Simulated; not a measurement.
# Surface bands of Rh(100), 13 layers

Wanted: the surface levels of Rh(100), 13 layers, and its levels against the vacuum.

Main program and level: unnamed code; plane-wave DFT, PBEsol, built-in PAW, in the first sound run; inputs show where later runs differ.

**Measured values to reproduce.**

“Anisotropic work function of elemental crystals” (2019, arxiv:1902.07811) quotes from earlier work for Rh (clean (100) face, a compiled value): work function (clean (100) face, a compiled value) 5.3 eV.

## (1) Starting point

The cell holds 13 atoms: 13 Rh. Its edges and angles: a = 2.687 Å, b = 2.687 Å, c = 40.800 Å, α = 90.0°, β = 90.0°, γ = 90.0°. Vacuum lies along c.

## (2) Relaxation

The structure is relaxed first, because levels and dipoles at a surface follow the positions of the outer atoms.

File input.yaml:

```yaml
crystal:
  lattice:
    - [2.6870057685, 0.0, 0.0]
    - [0.0, 2.6870057685, 0.0]
    - [0.0, 0.0, 40.8]
  atoms:
    - { symbol: Rh, position: [0.0, 0.0, 0.2205882353] }
    - { symbol: Rh, position: [0.5, 0.5, 0.2671568627] }
    - { symbol: Rh, position: [0.0, 0.0, 0.3137254902] }
    - { symbol: Rh, position: [0.5, 0.5, 0.3602941176] }
    - { symbol: Rh, position: [0.0, 0.0, 0.4068627451] }
    - { symbol: Rh, position: [0.5, 0.5, 0.4534313725] }
    - { symbol: Rh, position: [0.0, 0.0, 0.5] }
    - { symbol: Rh, position: [0.5, 0.5, 0.5465686275] }
    - { symbol: Rh, position: [0.0, 0.0, 0.5931372549] }
    - { symbol: Rh, position: [0.5, 0.5, 0.6397058824] }
    - { symbol: Rh, position: [0.0, 0.0, 0.6862745098] }
    - { symbol: Rh, position: [0.5, 0.5, 0.7328431373] }
    - { symbol: Rh, position: [0.0, 0.0, 0.7794117647] }
kpoints:
  mp_grid: { grid: [14, 14, 1] }
hamiltonian:
  xc: pbesol
scf:
  occupations: { method: fermi_dirac, width: 0.1 }
  convergence: { dr2_threshold: 1.0e-08 }
efield:
  axis: 3
  dipole_correction: true
  ramp_position: 0.97
  ramp_width: 0.06
relax:
  f_tol: 0.01
  max_steps: 60
  constraints: [{ sites: [3, 4, 5, 6, 7, 8, 9] }]
output:
  write_potential: true
  write_density: true
  volumetric_format: npy
```

On the command line:

```console
dft run input.yaml --threads 4 --pin off --max-ram 12288MiB --backend cpu --events-out ev --progress --plain --runs-dir out
```

Numbers of over 12 decimals in the logs are rounded to 6 here.

Output:

```text
Engine: dft, aarch64-unknown-linux-gnu
Pseudopotentials: kind: paw
Pseudopotential: Rh, paw, valence charge 17, recommended cutoff 420 eV (normal), Rh.paw
Functional definition: PBEsol
  exchange = pbesol_x
  correlation = pbesol_c
Crystal: 13 atoms, lattice volume = 294.576 Å³
Basis set: ecut = 420 eV, 5829 PW (Γ), exchange–correlation on 36×36×576 points (8 copies of the dense FFT grid, shifted against one another)
Bands: 133, of which v1, the nominal top of the filled ones, is band 111 counted from 1 (110 counted from 0)
Symmetry: 8 space group operations
k-points: 36 of 196
Non-local potential: Rh, projectors of the file, l = 0: 3, l = 1: 2, l = 2: 2, l = 3: 1
PAW form: soft (Blöchl's): semilocal exchange-correlation on the pseudo side does not see the compensation charge
PAW frozen core: Rh, regenerated for the run's functional, and the local potential with it (the file was generated under x = pbe(κ = 0.804, μ = 0.219515), c = pbe(β = 0.066725))
PAW one-centre angular grid: Rh, 590 points (default); XC on 64 Gauss nodes
Initial density: superposition of atomic densities (neutral atoms: chi_scale 0, normalization atom), corrected by the library's trained network
Initial wavefunctions: pseudopotential atomic-orbital guess
Functional: x = pbesol(κ = 0.804, μ = 0.123457), c = pbesol(β = 0.046)
SCF iter   1: F=—  HF=-82401.366337 eV  |F-HF|=—  |Δ(HF+E_count)|=         —  Δρ=8.73e-3  dr2=3.99e-1  ethr=1.77e-3  p=0.000 e·Å  D=4.35e-13 V/Å  ΔV_dip=-0.00 eV  dr2_dipole=5.48e-7  V_vac-E_F(+/−)=4.78/4.78 eV  ⟨swp⟩=7.4  Hψ=20261  notcnv=0  defer=71
efield: sawtooth ramp at fractional position 0.9700 (set: `efield.ramp_position`, or a place that a band, a saddle search or an elastic batch's reference lends), width 0.0600; the density the first Hamiltonian is built on has a dipole p = 0.000 e·Å; the dipole correction subtracts the counter field D = 4.35e-13 V/Å, which shifts the + side's vacuum level by -0.00 eV against the − side's; the planar-averaged density in the ramp window peaks in size at 5.5e-6 e/Å³
preconditioner: auto → LDOS  [metal: Δε(μ)=0.011 eV  Ē_g=5.908 eV  σ=0.100 eV  W_gap=0.03  n_scr=92 (ndim 8)  ℏωp=23.4 eV  f_vac=0.368  D(μ)=18.11/eV (n_scr^D=186)  β→1.0]
SCF iter   2: F=—  HF=-82401.375643 eV  |F-HF|=—  |Δ(HF+E_count)|=   9.31e-3  Δρ=9.55e-3  dr2=2.74e-1  ethr=1.80e-4  p=-0.000 e·Å  D=-5.57e-6 V/Å  ΔV_dip=0.00 eV  dr2_dipole=1.26e-6  V_vac-E_F(+/−)=5.16/5.16 eV  ⟨swp⟩=2.9  Hψ=10880  notcnv=0  defer=115
SCF iter   3: F=—  HF=-82401.314678 eV  |F-HF|=—  |Δ(HF+E_count)|=   6.10e-2  Δρ=1.38e-3  dr2=1.14e-2  ethr=1.24e-4  p=-0.000 e·Å  D=-2.75e-6 V/Å  ΔV_dip=0.00 eV  dr2_dipole=3.09e-7  V_vac-E_F(+/−)=5.11/5.11 eV  ⟨swp⟩=2.4  Hψ=8594  notcnv=0  defer=115
SCF iter   4: F=—  HF=-82401.314340 eV  |F-HF|=—  |Δ(HF+E_count)|=   3.38e-4  Δρ=4.60e-4  dr2=1.17e-3  ethr=5.18e-6  p=-0.000 e·Å  D=-2.03e-6 V/Å  ΔV_dip=0.00 eV  dr2_dipole=2.23e-8  V_vac-E_F(+/−)=5.15/5.15 eV  ⟨swp⟩=2.0  Hψ=6824  notcnv=0  defer=115
SCF iter   5: F=—  HF=-82401.314160 eV  |F-HF|=—  |Δ(HF+E_count)|=   1.79e-4  Δρ=1.28e-4  dr2=7.16e-5  ethr=5.31e-7  p=-0.000 e·Å  D=-1.03e-6 V/Å  ΔV_dip=0.00 eV  dr2_dipole=4.54e-9  V_vac-E_F(+/−)=5.16/5.16 eV  ⟨swp⟩=2.2  Hψ=7260  notcnv=0  defer=115
SCF iter   6: F=—  HF=-82401.313755 eV  |F-HF|=—  |Δ(HF+E_count)|=   4.05e-4  Δρ=6.95e-5  dr2=3.72e-5  ethr=3.24e-8  p=-0.000 e·Å  D=-2.02e-7 V/Å  ΔV_dip=0.00 eV  dr2_dipole=1.29e-9  V_vac-E_F(+/−)=5.18/5.18 eV  ⟨swp⟩=2.5  Hψ=8586  notcnv=0  defer=115
SCF iter   7: F=—  HF=-82401.313742 eV  |F-HF|=—  |Δ(HF+E_count)|=   1.31e-5  Δρ=3.25e-5  dr2=2.68e-6  ethr=1.68e-8  p=-0.000 e·Å  D=-6.99e-8 V/Å  ΔV_dip=0.00 eV  dr2_dipole=3.68e-10  V_vac-E_F(+/−)=5.18/5.18 eV  ⟨swp⟩=2.1  Hψ=5924  notcnv=0  defer=115
SCF iter   8: F=—  HF=-82401.314574 eV  |F-HF|=—  |Δ(HF+E_count)|=   8.31e-4  Δρ=6.35e-6  dr2=4.81e-7  ethr=1.21e-9  p=-0.000 e·Å  D=-4.93e-8 V/Å  ΔV_dip=0.00 eV  dr2_dipole=9.35e-12  V_vac-E_F(+/−)=5.18/5.18 eV  ⟨swp⟩=2.2  Hψ=7241  notcnv=0  defer=113
SCF iter   9: F=—  HF=-82401.314574 eV  |F-HF|=—  |Δ(HF+E_count)|=   7.80e-8  Δρ=2.51e-6  dr2=3.29e-8  ethr=2.18e-10  p=-0.000 e·Å  D=-6.94e-9 V/Å  ΔV_dip=0.00 eV  dr2_dipole=9.96e-12  V_vac-E_F(+/−)=5.18/5.18 eV  ⟨swp⟩=2.0  Hψ=6811  notcnv=0  defer=111
SCF iter  10: F=-82401.314574 eV  HF=-82401.314574 eV  |F-HF|=1.08e-8  |Δ(HF+E_count)|=   1.00e-8  Δρ=7.68e-7  dr2=3.13e-9  ethr=4.52e-12  p=-0.000 e·Å  D=-3.56e-9 V/Å  ΔV_dip=0.00 eV  dr2_dipole=3.43e-14  V_vac-E_F(+/−)=5.18/5.18 eV  ⟨swp⟩=10.1  Hψ=34593  notcnv=0
SCF 1 converged in 10 iterations: F = -82401.314574 eV  dr2 = 3.13e-9
  greatest PAW one-centre occupation: 1.000 electrons in one spin orbital (limit 2), on the Rh atom at site 2 (counted from 0), in its partial waves of l = 0
relax step   1: F+E_penalty+E_count = -82401.31457389 eV  Δ(F+E_penalty+E_count) = +0.000e0 eV  max|allowed force component| = 7.836e-1 eV/Å  Δτ_max = 0.0000 Å  (10 SCF iters, accepted)
Initial density: handed on by an earlier stage of this run
Initial wavefunctions: those handed on with the density
SCF iter   1: F=—  HF=-82401.516811 eV  |F-HF|=—  |Δ(HF+E_count)|=         —  Δρ=2.04e-2  dr2=1.21e1  ethr=3.10e-3  p=-0.000 e·Å  D=-3.56e-9 V/Å  ΔV_dip=0.00 eV  dr2_dipole=1.12e-11  V_vac-E_F(+/−)=5.15/5.15 eV  ⟨swp⟩=5.6  Hψ=11982  notcnv=0  defer=81
efield: sawtooth ramp at fractional position 0.9700 (set: `efield.ramp_position`, or a place that a band, a saddle search or an elastic batch's reference lends), width 0.0600; the density the first Hamiltonian is built on has a dipole p = -0.000 e·Å; the dipole correction subtracts the counter field D = -3.56e-9 V/Å, which shifts the + side's vacuum level by +0.00 eV against the − side's; the planar-averaged density in the ramp window peaks in size at 9.4e-6 e/Å³
preconditioner: auto → LDOS  [metal: Δε(μ)=0.009 eV  Ē_g=6.051 eV  σ=0.100 eV  W_gap=0.02  n_scr=92 (ndim 8)  ℏωp=23.4 eV  f_vac=0.377  D(μ)=17.99/eV (n_scr^D=186)  β→1.0]
SCF iter   2: F=—  HF=-82401.420715 eV  |F-HF|=—  |Δ(HF+E_count)|=   9.61e-2  Δρ=9.86e-3  dr2=2.47e-1  ethr=3.10e-3  p=0.000 e·Å  D=4.80e-7 V/Å  ΔV_dip=-0.00 eV  dr2_dipole=2.42e-10  V_vac-E_F(+/−)=5.29/5.29 eV  ⟨swp⟩=2.0  Hψ=5853  notcnv=0  defer=111
SCF iter   3: F=—  HF=-82401.379671 eV  |F-HF|=—  |Δ(HF+E_count)|=   4.10e-2  Δρ=4.01e-3  dr2=4.90e-2  ethr=1.12e-4  p=0.000 e·Å  D=6.50e-7 V/Å  ΔV_dip=-0.00 eV  dr2_dipole=3.19e-10  V_vac-E_F(+/−)=5.12/5.12 eV  ⟨swp⟩=2.8  Hψ=9405  notcnv=0  defer=115
[...]
SCF iter   7: F=—  HF=-82401.401159 eV  |F-HF|=—  |Δ(HF+E_count)|=   8.47e-4  Δρ=1.10e-5  dr2=1.43e-6  ethr=4.06e-9  p=0.000 e·Å  D=3.32e-8 V/Å  ΔV_dip=-0.00 eV  dr2_dipole=1.39e-11  V_vac-E_F(+/−)=5.20/5.20 eV  ⟨swp⟩=2.0  Hψ=6920  notcnv=0  defer=118
SCF iter   8: F=—  HF=-82401.401159 eV  |F-HF|=—  |Δ(HF+E_count)|=   1.59e-7  Δρ=4.02e-6  dr2=7.00e-8  ethr=3.90e-10  p=0.000 e·Å  D=1.48e-8 V/Å  ΔV_dip=-0.00 eV  dr2_dipole=3.53e-13  V_vac-E_F(+/−)=5.20/5.20 eV  ⟨swp⟩=2.0  Hψ=6737  notcnv=0  defer=118
SCF iter   9: F=-82401.401159 eV  HF=-82401.401159 eV  |F-HF|=1.93e-8  |Δ(HF+E_count)|=   1.42e-7  Δρ=1.02e-6  dr2=5.40e-9  ethr=2.73e-12  p=0.000 e·Å  D=7.41e-9 V/Å  ΔV_dip=-0.00 eV  dr2_dipole=7.45e-13  V_vac-E_F(+/−)=5.20/5.20 eV  ⟨swp⟩=10.5  Hψ=36204  notcnv=0
SCF 3 converged in 9 iterations: F = -82401.401159 eV  dr2 = 5.40e-9
relax step   3: F+E_penalty+E_count = -82401.40115903 eV  Δ(F+E_penalty+E_count) = -2.935e-2 eV  max|allowed force component| = 3.026e-2 eV/Å  Δτ_max = 0.0704 Å  (9 SCF iters, accepted)
SCF iter   1: F=—  HF=-82401.400852 eV  |F-HF|=—  |Δ(HF+E_count)|=         —  Δρ=1.80e-4  dr2=4.49e-5  ethr=4.62e-6  p=0.000 e·Å  D=7.41e-9 V/Å  ΔV_dip=-0.00 eV  dr2_dipole=1.40e-12  V_vac-E_F(+/−)=5.20/5.20 eV  ⟨swp⟩=2.1  Hψ=6676  notcnv=0  defer=118
efield: sawtooth ramp at fractional position 0.9700 (set: `efield.ramp_position`, or a place that a band, a saddle search or an elastic batch's reference lends), width 0.0600; the density the first Hamiltonian is built on has a dipole p = 0.000 e·Å; the dipole correction subtracts the counter field D = 7.41e-9 V/Å, which shifts the + side's vacuum level by -0.00 eV against the − side's; the planar-averaged density in the ramp window peaks in size at 1.8e-6 e/Å³
preconditioner: auto → LDOS  [metal: Δε(μ)=0.005 eV  Ē_g=6.001 eV  σ=0.100 eV  W_gap=0.01  n_scr=92 (ndim 8)  ℏωp=23.4 eV  f_vac=0.374  D(μ)=17.93/eV (n_scr^D=178)  β→1.0]
SCF iter   2: F=—  HF=-82401.400421 eV  |F-HF|=—  |Δ(HF+E_count)|=   4.32e-4  Δρ=6.78e-5  dr2=1.79e-5  ethr=2.03e-8  p=0.000 e·Å  D=7.05e-9 V/Å  ΔV_dip=-0.00 eV  dr2_dipole=1.99e-11  V_vac-E_F(+/−)=5.20/5.20 eV  ⟨swp⟩=3.1  Hψ=10538  notcnv=0  defer=118
SCF iter   3: F=—  HF=-82401.401249 eV  |F-HF|=—  |Δ(HF+E_count)|=   8.28e-4  Δρ=2.13e-5  dr2=2.85e-6  ethr=8.08e-9  p=-0.000 e·Å  D=-3.72e-9 V/Å  ΔV_dip=0.00 eV  dr2_dipole=1.65e-11  V_vac-E_F(+/−)=5.20/5.20 eV  ⟨swp⟩=2.4  Hψ=7802  notcnv=0  defer=118
SCF iter   4: F=—  HF=-82401.401248 eV  |F-HF|=—  |Δ(HF+E_count)|=   3.86e-7  Δρ=5.15e-6  dr2=1.38e-7  ethr=1.29e-9  p=-0.000 e·Å  D=-4.41e-9 V/Å  ΔV_dip=0.00 eV  dr2_dipole=1.87e-12  V_vac-E_F(+/−)=5.20/5.20 eV  ⟨swp⟩=2.9  Hψ=8310  notcnv=0  defer=118
SCF iter   5: F=—  HF=-82401.401248 eV  |F-HF|=—  |Δ(HF+E_count)|=   5.28e-9  Δρ=1.35e-6  dr2=3.25e-8  ethr=6.26e-11  p=-0.000 e·Å  D=-3.83e-9 V/Å  ΔV_dip=0.00 eV  dr2_dipole=5.50e-12  V_vac-E_F(+/−)=5.20/5.20 eV  ⟨swp⟩=2.5  Hψ=7994  notcnv=0  defer=118
SCF iter   6: F=-82401.401248 eV  HF=-82401.401248 eV  |F-HF|=4.35e-9  |Δ(HF+E_count)|=   3.68e-9  Δρ=5.75e-7  dr2=6.25e-9  ethr=4.52e-12  p=-0.000 e·Å  D=-4.63e-9 V/Å  ΔV_dip=0.00 eV  dr2_dipole=2.34e-14  V_vac-E_F(+/−)=5.20/5.20 eV  ⟨swp⟩=9.4  Hψ=32386  notcnv=0
SCF 4 converged in 6 iterations: F = -82401.401248 eV  dr2 = 6.25e-9
relax step   4: F+E_penalty+E_count = -82401.40124813 eV  Δ(F+E_penalty+E_count) = -8.910e-5 eV  max|allowed force component| = 4.305e-3 eV/Å  Δτ_max = 0.0023 Å  (6 SCF iters, accepted)
NSCF: frozen V_eff on 36 k-points
the band table was solved once a step of the walk had ended and its energy, with any forces and stress, was formed, with the checks that follow a solve (22244 applications of the Hamiltonian). They found nothing against the state; the energy, forces and stress were not computed again (output.eigenvalues in the input reference)
WARN: The output density's exchange-correlation potential varies sharply where the density is thin. Do not read a vacuum level from v_tot or v_xc, or from such a field of the output density. On a cell that repeats whose density bears no net charge and no dipole along the vacuum's axis use v_es (v_loc + v_h of the components); under efield.dipole_correction with no amplitude use v_es + v_field, which holds any externa [...]
SCF converged after 6 iterations
Free energy (F): -82401.401248 eV
Harris-Foulkes:  -82401.401248 eV  (|F-HF|=4.35e-9)
Internal energy: -82400.801037 eV  (E = F + TS)
E sigma→0 (E₀):  -82401.101143 eV
Entropy (-TS):   -0.600211 eV (-46.170 meV/atom)
Fermi energy:    11.464410 eV
Dipole field:    D = 0.000000 V/Å  (p = 0.000000 e·Å, saw-weighted, corrected)
Work function:   Φ+ = 5.1992 eV   Φ− = 5.1992 eV
Levels:          The Fermi level and band energies are counted from a zero that moves with the ramp; work functions are not
--- Per-component energies (eV) ---
  E_band       = -3504.669079
  E_kinetic    = 7450.686397
  E_local      = -682395.332825  (includes V_loc(G=0)·N_el)
  E_nonlocal   = 4637.104327
  E_hartree    = 336973.023505
  E_xc         = -2864.818800
  E_vxc        = -3609.311405  (∫ρ·V_xc dr)
  E_paw        = -45811.368969  (= ΣΔE_a)
  E_vpaw       = -3533.823873  (= ΣTr[D̂ρ^β])
  E_aug_tail   = 0.010477  (compensation charges beyond the density's cutoff)
  E_efield     = 0.000000  (sawtooth field / dipole correction)
  E_vefield    = 0.000000  (∫n·V_field dr)
  E_ewald      = 299606.304255
  E_core_change = 3.590596  (= ΣΔE_core)
  E_smearing   = -0.600211  (= −TS)
  E_closure    = 0.000000  (closes the sum)
  Σ components = -82401.401248   (vs F -82401.401248, Δ=0.00e0)
--- Forces (eV/Å), atoms counted from 1 ---
  atom   1  Rh     0.00000000     0.00000000     0.00147366
  atom   2  Rh     0.00000000     0.00000000    -0.00430454
  atom   3  Rh     0.00000000     0.00000000     0.00421291
  atom   4  Rh     0.00000000     0.00000000     0.18981493
  atom   5  Rh    -0.00000000     0.00000000     0.02324019
  atom   6  Rh     0.00000000     0.00000000    -0.04086064
  atom   7  Rh     0.00000000     0.00000000     0.00000001
  atom   8  Rh     0.00000000     0.00000000     0.04086056
  atom   9  Rh    -0.00000000     0.00000000    -0.02324032
  atom  10  Rh    -0.00000000     0.00000000    -0.18981576
  atom  11  Rh    -0.00000000     0.00000000    -0.00421271
  atom  12  Rh    -0.00000000     0.00000000     0.00430486
  atom  13  Rh    -0.00000000     0.00000000    -0.00147310
  max |Σ_I F_I| component: 5.29e-8 eV/Å
--- Band table (eV; the first three rows and the last of 36) ---
  k-point 0: bands = [... 107 lower, 10.8742, 11.0622, 11.1310, 11.1310, 11.2736, 11.4861, 11.5910, 11.5910, ... 18 higher]
  k-point 1: bands = [... 107 lower, 10.8682, 10.9008, 10.9412, 11.1628, 11.2124, 11.4076, 11.4494, 11.4863, ... 18 higher]
  k-point 2: bands = [... 107 lower, 10.6499, 10.7182, 10.7399, 10.8565, 11.0246, 11.0553, 11.0558, 11.3613, ... 18 higher]
  k-point 35: bands = [... 107 lower, 12.4548, 12.4707, 12.4713, 12.4724, 12.4734, 12.4735, 12.4737, 12.4803, ... 18 higher]
--- Relaxed structure (4 steps of the walk, 4 accepted, 0 SCFs on fresh bases) ---
  F+E_penalty+E_count = -82401.40124813 eV   max|allowed force component| = 4.305e-3 eV/Å
  atoms:
    - { symbol: Rh, position: [0, 0.0, 0.223605] }
    - { symbol: Rh, position: [0.5, 0.5, 0.267737] }
    - { symbol: Rh, position: [0, 0.0, 0.314057] }
    - { symbol: Rh, position: [0.5, 0.5, 0.360294] }
    - { symbol: Rh, position: [0.0, 0.0, 0.406863] }
    - { symbol: Rh, position: [0.5, 0.5, 0.4534313725] }
    - { symbol: Rh, position: [0.0, 0.0, 0.500000] }
    - { symbol: Rh, position: [0.5, 0.5, 0.546569] }
    - { symbol: Rh, position: [0.0, 0.0, 0.5931372549] }
    - { symbol: Rh, position: [0.5, 0.5, 0.639706] }
    - { symbol: Rh, position: [0, 0.0, 0.685943] }
    - { symbol: Rh, position: [0.5, 0.5, 0.732263] }
    - { symbol: Rh, position: [0, 0.0, 0.776395] }
```

The job ended after 3.8 min (4 threads of Arm Neoverse V1, shared host; peak memory 1.6 GiB; 15 min of CPU time).

Relaxation path:

| step | energy less that of the first step (eV) | largest force component (eV/Å) |
| --- | --- | --- |
| 1 | 0.0000 | 0.7836 |
| 2 | -0.0572 | 0.4839 |
| 3 | -0.0866 | 0.0303 |
| 4 | -0.0867 | 0.0043 |

Forces are held to the 8 operations that the run works with; a distortion that breaks them can't arise in this run.

The atoms that moved most (Å):

| atom | dx | dy | dz | length |
| --- | --- | --- | --- | --- |
| Rh13 | 0.000 | 0.000 | -0.123 | 0.123 |
| Rh1 | 0.000 | 0.000 | 0.123 | 0.123 |
| Rh12 | 0.000 | 0.000 | -0.024 | 0.024 |
| Rh2 | 0.000 | 0.000 | 0.024 | 0.024 |
| Rh11 | 0.000 | 0.000 | -0.014 | 0.014 |
| Rh3 | 0.000 | 0.000 | 0.014 | 0.014 |

Final coordinates:

```cif
data_structure
_symmetry_space_group_name_H-M 'P 1'
_symmetry_Int_Tables_number 1
_cell_length_a 2.6870
_cell_length_b 2.6870
_cell_length_c 40.8000
_cell_angle_alpha 90.000
_cell_angle_beta 90.000
_cell_angle_gamma 90.000
_cell_volume 294.58
loop_
_atom_site_label
_atom_site_type_symbol
_atom_site_fract_x
_atom_site_fract_y
_atom_site_fract_z
_atom_site_occupancy
Rh1 Rh 0.00000 0.00000 0.22360 1
Rh2 Rh 0.50000 0.50000 0.26774 1
Rh3 Rh 0.00000 0.00000 0.31406 1
Rh4 Rh 0.50000 0.50000 0.36029 1
Rh5 Rh 0.00000 0.00000 0.40686 1
Rh6 Rh 0.50000 0.50000 0.45343 1
Rh7 Rh 0.00000 0.00000 0.50000 1
Rh8 Rh 0.50000 0.50000 0.54657 1
Rh9 Rh 0.00000 0.00000 0.59314 1
Rh10 Rh 0.50000 0.50000 0.63971 1
Rh11 Rh 0.00000 0.00000 0.68594 1
Rh12 Rh 0.50000 0.50000 0.73226 1
Rh13 Rh 0.00000 0.00000 0.77640 1
```

This step gave:

| Property | Result |
| --- | --- |
| energy at zero smearing | -82401.1011 eV |
| work function, upper face | 5.199 eV |

The relaxation took 4 steps and lowered the energy by 0.087 eV; the largest force on the free atoms ends at 0.0043 eV/Å.

The work function of the upper face is 5.20 eV.

(Continued in part 2 of 3.)

[Logs are printed without paths, hosts, clocks, repeated set-up lines and the standing remarks that a program may print on its own settings, such as how far it seeks lower states.]

[Hosts, paths, dates, database ids (printed as entryN), source tags and the programs' standing remarks are cut or masked in the printed files.]

[Maps of the electrostatic potential energy from the program leave out the sawtooth potential of an applied field or a dipole correction, so their vacuum need not be flat; planar profiles and work functions include it.]
